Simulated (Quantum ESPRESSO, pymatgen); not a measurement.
## How much do settings move the PBE cell of TiO2 (Rutile)?

The experiment: a structure determination of TiO2 (Rutile) (American Mineralogist 80 448 1995; from the Crystallography Open Database) gives coordinates of symmetry P4_2/mnm and, in the standard setting, a = 4.5922 Å, c = 2.9574 Å, at 300 K. Of 7 other database entries left by a screen for date, conditions and known doubts (one for each paper, copies merged, outliers from papers on other subjects dropped), 7 agree within 0.3 % on the edges; their volumes differ by -0.1 to +0.1 %. The database also has entries of this formula in I4_1/amd, Pbca and Pbcn, which weren't examined. The calculations give a static lattice, without the thermal and zero-point expansion that the measured cell holds, so a cell somewhat smaller than measured can be the better one. Before PBE is judged against this, how far do numerical settings move its result?

Method: plane-wave DFT, scalar-relativistic, without spin-orbit coupling; levels PBE, program as each step says, in Quantum ESPRESSO 7.5.

This is a report of a sequence of runs, with most program output left out.

### 1. The starting structure

It takes space group P4_2/mnm (No. 136, tetragonal). Conventional cell: a = 4.592 Å, b = 4.592 Å, c = 2.957 Å, α = 90.00°, β = 90.00°, γ = 90.00°. Ti has 6 O at 1.95 to 1.98 Å nearest. Nearest to O lie 3 Ti at 1.95 to 1.98 Å. Farther neighbours and most contacts between anions are not listed.

### 2. PBE, the base run (Quantum ESPRESSO, GBRV 1.5 ultrasoft)

The work starts with PBE at the base settings of this series. The cutoff is 544 eV.

Contents of pw.in:

```
&control
  calculation = 'vc-relax'
  pseudo_dir = './'
  outdir = './tmp'
  disk_io = 'none'
  tstress = .true.
  tprnfor = .true.
  forc_conv_thr = 3.89e-04
  etot_conv_thr = 1.0e-4
  nstep = 60
/
&system
  ibrav = 0
  nat = 6
  ntyp = 2
  ecutwfc = 40
  ecutrho = 240
  occupations = 'smearing'
  smearing = 'fd'
  degauss = 0.00367
/
&electrons
  conv_thr = 3.0e-08
  mixing_beta = 0.4
  electron_maxstep = 120
/
&ions
/
&cell
  press_conv_thr = 0.15
/
ATOMIC_SPECIES
  Ti 47.867 ti_pbe_v1.4.uspp.F.UPF
  O 15.999 o_pbe_v1.2.uspp.F.UPF
CELL_PARAMETERS angstrom
  4.59220000 0.00000000 0.00000000
  0.00000000 4.59220000 0.00000000
  0.00000000 0.00000000 2.95740000
ATOMIC_POSITIONS crystal
  Ti 0.00000000 0.00000000 0.00000000
  Ti 0.50000000 0.50000000 0.50000000
  O 0.30496000 0.30496000 0.00000000
  O 0.19504000 0.80496000 0.50000000
  O 0.69504000 0.69504000 0.00000000
  O 0.80496000 0.19504000 0.50000000
K_POINTS automatic
  6 6 9 0 0 0
```

Started as:

```console
> OMP_NUM_THREADS=1 mpirun -n 8 pw.x -nk 8 -in pw.in > pw.x.log
```

The job ended after 52 s (8 MPI ranks of Arm Neoverse V1, shared host; peak memory 0.6 GiB).

Relaxation path:

```csv
step,energy less that of the first step (eV),largest force (eV/Å),volume (Å³)
1,0.0000,0.1097,62.37
2,-0.0256,0.0754,64.23
3,-0.0285,0.0307,63.92
4,-0.0291,0.0117,63.90
5,-0.0293,0.0049,63.96
6,-0.0293,0.0034,63.99
7,-0.0293,0.0019,63.99
8,-0.0305,0.0019,63.99
```

```csv
"conventional cell, symmetrised",before,after,change
a (Å),4.592,4.645,+1.2 %
b (Å),4.592,4.645,+1.2 %
c (Å),2.957,2.965,+0.3 %
volume (Å³/atom),10.39,10.66,+2.6 %
```

Final coordinates:

```cif
data_structure
_symmetry_space_group_name_H-M 'P 1'
_symmetry_Int_Tables_number 1
_cell_length_a 4.6455
_cell_length_b 4.6455
_cell_length_c 2.9652
_cell_angle_alpha 90.000
_cell_angle_beta 90.000
_cell_angle_gamma 90.000
_cell_volume 63.99
loop_
_atom_site_label
_atom_site_type_symbol
_atom_site_fract_x
_atom_site_fract_y
_atom_site_fract_z
_atom_site_occupancy
Ti1 Ti 0.00000 0.00000 0.00000 1
Ti2 Ti 0.50000 0.50000 0.50000 1
O3 O 0.30508 0.30508 0.00000 1
O4 O 0.19492 0.80508 0.50000 1
O5 O 0.69492 0.69492 0.00000 1
O6 O 0.80508 0.19492 0.50000 1
```

Quantum ESPRESSO ends a cell relaxation with one calculation on a basis chosen anew, whose energy isn't comparable with those of the walk. The program keeps the symmetry of the start, so no distortion to lower symmetry was tested.

Conventional cell: a = 4.6455 Å (+1.16 %), c = 2.9652 Å (+0.26 %); volume 10.665 Å³ an atom.

PBE: volume error +2.6 %.

### 3. PBE, k-mesh 3×3×4

This run takes the base input with another k-mesh, to see whether the cell has converged in Brillouin-zone sampling.

pw.in, as its differences from that of step 2:

```diff
@@ -46,2 +46,2 @@
 K_POINTS automatic
-  6 6 9 0 0 0
+  3 3 4 0 0 0
```

Wall time 20 s (8 MPI ranks); peak memory 0.57 GiB.

Conventional cell: a = 4.6423 Å (+1.09 %), c = 2.9687 Å (+0.38 %); volume 10.663 Å³ an atom.

PBE, k-mesh 3×3×4: volume error +2.6 %, against +2.6 % for PBE; the edges move by 0.12 % at most.

### 4. PBE, cutoff 735 eV

This run takes the base input with another plane-wave cutoff, for wavefunctions and density alike. Stress converges more slowly with the basis than energy does, so cells feel a low cutoff first.

pw.in, as its differences from that of step 3:

```diff
@@ -15,4 +15,4 @@
   ntyp = 2
-  ecutwfc = 40
-  ecutrho = 240
+  ecutwfc = 54
+  ecutrho = 324
   occupations = 'smearing'
@@ -46,2 +46,2 @@
 K_POINTS automatic
-  3 3 4 0 0 0
+  6 6 9 0 0 0
```

The job ended after 95 s (8 MPI ranks; peak memory 0.75 GiB; 13 min of CPU time).

Conventional cell: a = 4.6439 Å (+1.13 %), c = 2.9644 Å (+0.24 %); volume 10.655 Å³ an atom.

PBE, cutoff 735 eV: volume error +2.5 %, against +2.6 % for PBE; the edges move by 0.03 % at most.

### 5. PBE, cutoff 408 eV

pw.in, as its differences from that of step 4:

```diff
@@ -15,4 +15,4 @@
   ntyp = 2
-  ecutwfc = 54
-  ecutrho = 324
+  ecutwfc = 30
+  ecutrho = 180
   occupations = 'smearing'
```

It took 27 s on 8 MPI ranks; peak memory 0.5 GiB; 3.6 min of CPU time.

Conventional cell: a = 4.5696 Å (-0.49 %), c = 2.9435 Å (-0.47 %); volume 10.244 Å³ an atom.

The last calculation, on a fresh basis, leaves -0.91 GPa. That residue limits the comparison, and a cutoff test may show a larger error.

PBE, cutoff 408 eV: volume error -1.4 %, against +2.6 % for PBE; the edges move by 1.63 % at most.

### 6. PBE, k-mesh 8×8×12

pw.in, as its differences from that of step 5:

```diff
@@ -15,4 +15,4 @@
   ntyp = 2
-  ecutwfc = 30
-  ecutrho = 180
+  ecutwfc = 40
+  ecutrho = 240
   occupations = 'smearing'
@@ -46,2 +46,2 @@
 K_POINTS automatic
-  6 6 9 0 0 0
+  8 8 12 0 0 0
```

Elapsed: 99 s, on 8 MPI ranks; peak memory 0.64 GiB; 13 min of CPU time.

Conventional cell: a = 4.6455 Å (+1.16 %), c = 2.9652 Å (+0.26 %); volume 10.665 Å³ an atom.

PBE, k-mesh 8×8×12: volume error +2.6 %, against +2.6 % for PBE; the edges move by 0.00 % at most.

### 7. PBE (QE, PseudoDojo)

Quantum ESPRESSO runs PBE again with another set of potentials, PseudoDojo 0.4.1 norm-conserving, and a cutoff of 1143 eV that wasn't tested.

pw.in, as its differences from that of step 6:

```diff
@@ -15,4 +15,4 @@
   ntyp = 2
-  ecutwfc = 40
-  ecutrho = 240
+  ecutwfc = 84
+  ecutrho = 336
   occupations = 'smearing'
@@ -32,4 +32,4 @@
 ATOMIC_SPECIES
-  Ti 47.867 ti_pbe_v1.4.uspp.F.UPF
-  O 15.999 o_pbe_v1.2.uspp.F.UPF
+  Ti 47.867 Ti.upf
+  O 15.999 O.upf
 CELL_PARAMETERS angstrom
@@ -46,2 +46,2 @@
 K_POINTS automatic
-  8 8 12 0 0 0
+  6 6 9 0 0 0
```

The job ended after 3.1 min (8 MPI ranks; peak memory 0.77 GiB).

Conventional cell: a = 4.6376 Å (+0.99 %), c = 2.9629 Å (+0.19 %); volume 10.620 Å³ an atom.

PBE (QE, PseudoDojo): volume error +2.2 %, against +2.6 % for PBE; the edges move by 0.17 % at most.

### 8. Side by side

```csv
run,Δa (%),Δc (%),c/a,ΔV (%),largest atom shift from the start (Å),wall time
PBE,+1.16,+0.26,0.6383,+2.6,0.001,52 s
"PBE, k-mesh 3×3×4",+1.09,+0.38,0.6395,+2.6,0.001,20 s
"PBE, cutoff 735 eV",+1.13,+0.24,0.6383,+2.5,0.001,95 s
"PBE, cutoff 408 eV",-0.49,-0.47,0.6441,-1.4,0.009,27 s
"PBE, k-mesh 8×8×12",+1.16,+0.26,0.6383,+2.6,0.001,99 s
"PBE (QE, PseudoDojo)",+0.99,+0.19,0.6389,+2.2,0.001,3.1 min
```

The measured c/a is 0.6440. Shifts are changes of fractional coordinates times the final cell. Quantum ESPRESSO times are on 8 MPI ranks of Arm Neoverse V1, shared host.

### 9. Results

| Property | Result |
| --- | --- |
| measured volume | 10.394 Å³ an atom |
| PBE, base settings | 10.665 Å³ an atom (+2.6 %) |
| range over the runs of the table | -1.4 to +2.6 % |

In words: Among the runs of the table, settings and potentials move the PBE volume by 4.1 points at most (PBE, cutoff 408 eV) and single edges by 1.65 %, against a volume error of +2.6 % in the base run. A denser mesh and a higher cutoff move no edge by more than 0.04 %. With other potentials the volume differs by -0.4 points (PBE (QE, PseudoDojo)); their own cutoffs and meshes weren't tested, so this compares set-ups and not programs. Thermal and zero-point motion add to the measured volume, from a few tenths of a percent in stiff or open networks to a few percent in soft salts, soft metals and crystals of the lightest elements. A static lattice lacks it, so the fair target lies below the measured volume, by an amount that wasn't calculated. The series held 10 more runs that this account leaves out, of which 2 used unsound settings on purpose. Their results may lie outside the ranges given here.

[Logs are printed without paths, hosts, clocks, repeated set-up lines and the standing remarks that a program may print on its own settings, such as how far it seeks lower states.]

[Hosts, paths, dates, database ids (printed as entryN), source tags and the programs' standing remarks are cut or masked in the printed files.]

[Quantum ESPRESSO's closing line is left out.]
